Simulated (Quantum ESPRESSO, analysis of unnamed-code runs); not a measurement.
# Calculated records

## V_O in MgO (Fm-3m): configuration coordinates (+1/0) (Quantum ESPRESSO)

The cell holds 53 atoms: 27 Mg and 26 O. Its edges and angles: a = 9.026 Å, b = 9.026 Å, c = 9.026 Å, α = 60.0°, β = 60.0°, γ = 60.0°. It derives from MgO. Nearest the centre at fractional (0.500, 0.500, 0.500): Mg46 at 2.15 Å, Mg34 at 2.15 Å, Mg28 at 2.15 Å, Mg44 at 2.15 Å, Mg50 at 2.15 Å, Mg32 at 2.16 Å, O39 at 3.01 Å, O24 at 3.01 Å.

- method: Quantum ESPRESSO plane-wave DFT, PBE, GBRV 1.5 PBE potentials; relaxation of all atoms of a defect supercell at fixed charge in a uniform background (and 2 further levels or steps)
- program: Quantum ESPRESSO 7.5 and analysis of the unnamed code runs 0.2.0
- settings of one run: cutoff 612.256 eV, 221 bands, potential files Mg: mg_pbe_v1.4.uspp.F.UPF, O: o_pbe_v1.2.uspp.F.UPF, valence Mg: 10.0, O: 6.0 e, potential kinds Mg: us, O: us
- cost: 12 runs, 19 min in all on 4 MPI ranks of Intel Xeon at 2.60GHz (Ice Lake), shared host (the runs of this entry)
- notes: These are differences at fixed charge from uncorrected cell energies; ions beyond the cell can’t answer, so in an ionic host they are too small. No level is placed here, since that needs the host’s edges and a correction. Limits: one start from small random displacements, which can miss a deeper distorted minimum; one cell of 53 atoms at the zone centre, images 9.0 Å apart; that one point can miss the host’s band edges, so a level near an edge may be bound by the sampling alone; PBE makes the gap too small and tends to spread out bound carriers.
- ΔQ: 1.09 amu½ Å
- relaxation energy of charge plus 1: 0.48 eV
- relaxation energy of charge 0: 0.40 eV
- Huang–Rhys factor of charge 0: 7.7

The change of charge moves the atoms by ΔQ = 1.09 amu½ Å, and the cell's lattice takes up 0.48 eV (charge +1) and 0.40 eV (charge 0). From the minimum of charge 0 to that of charge +1 the largest moves are about 0.08 Å, by 6 Mg atoms, 2.1 to 2.2 Å from the defect's centre.

[Hosts, paths, dates, database ids (printed as entryN), source tags and the programs' standing remarks are cut or masked in the printed files.]
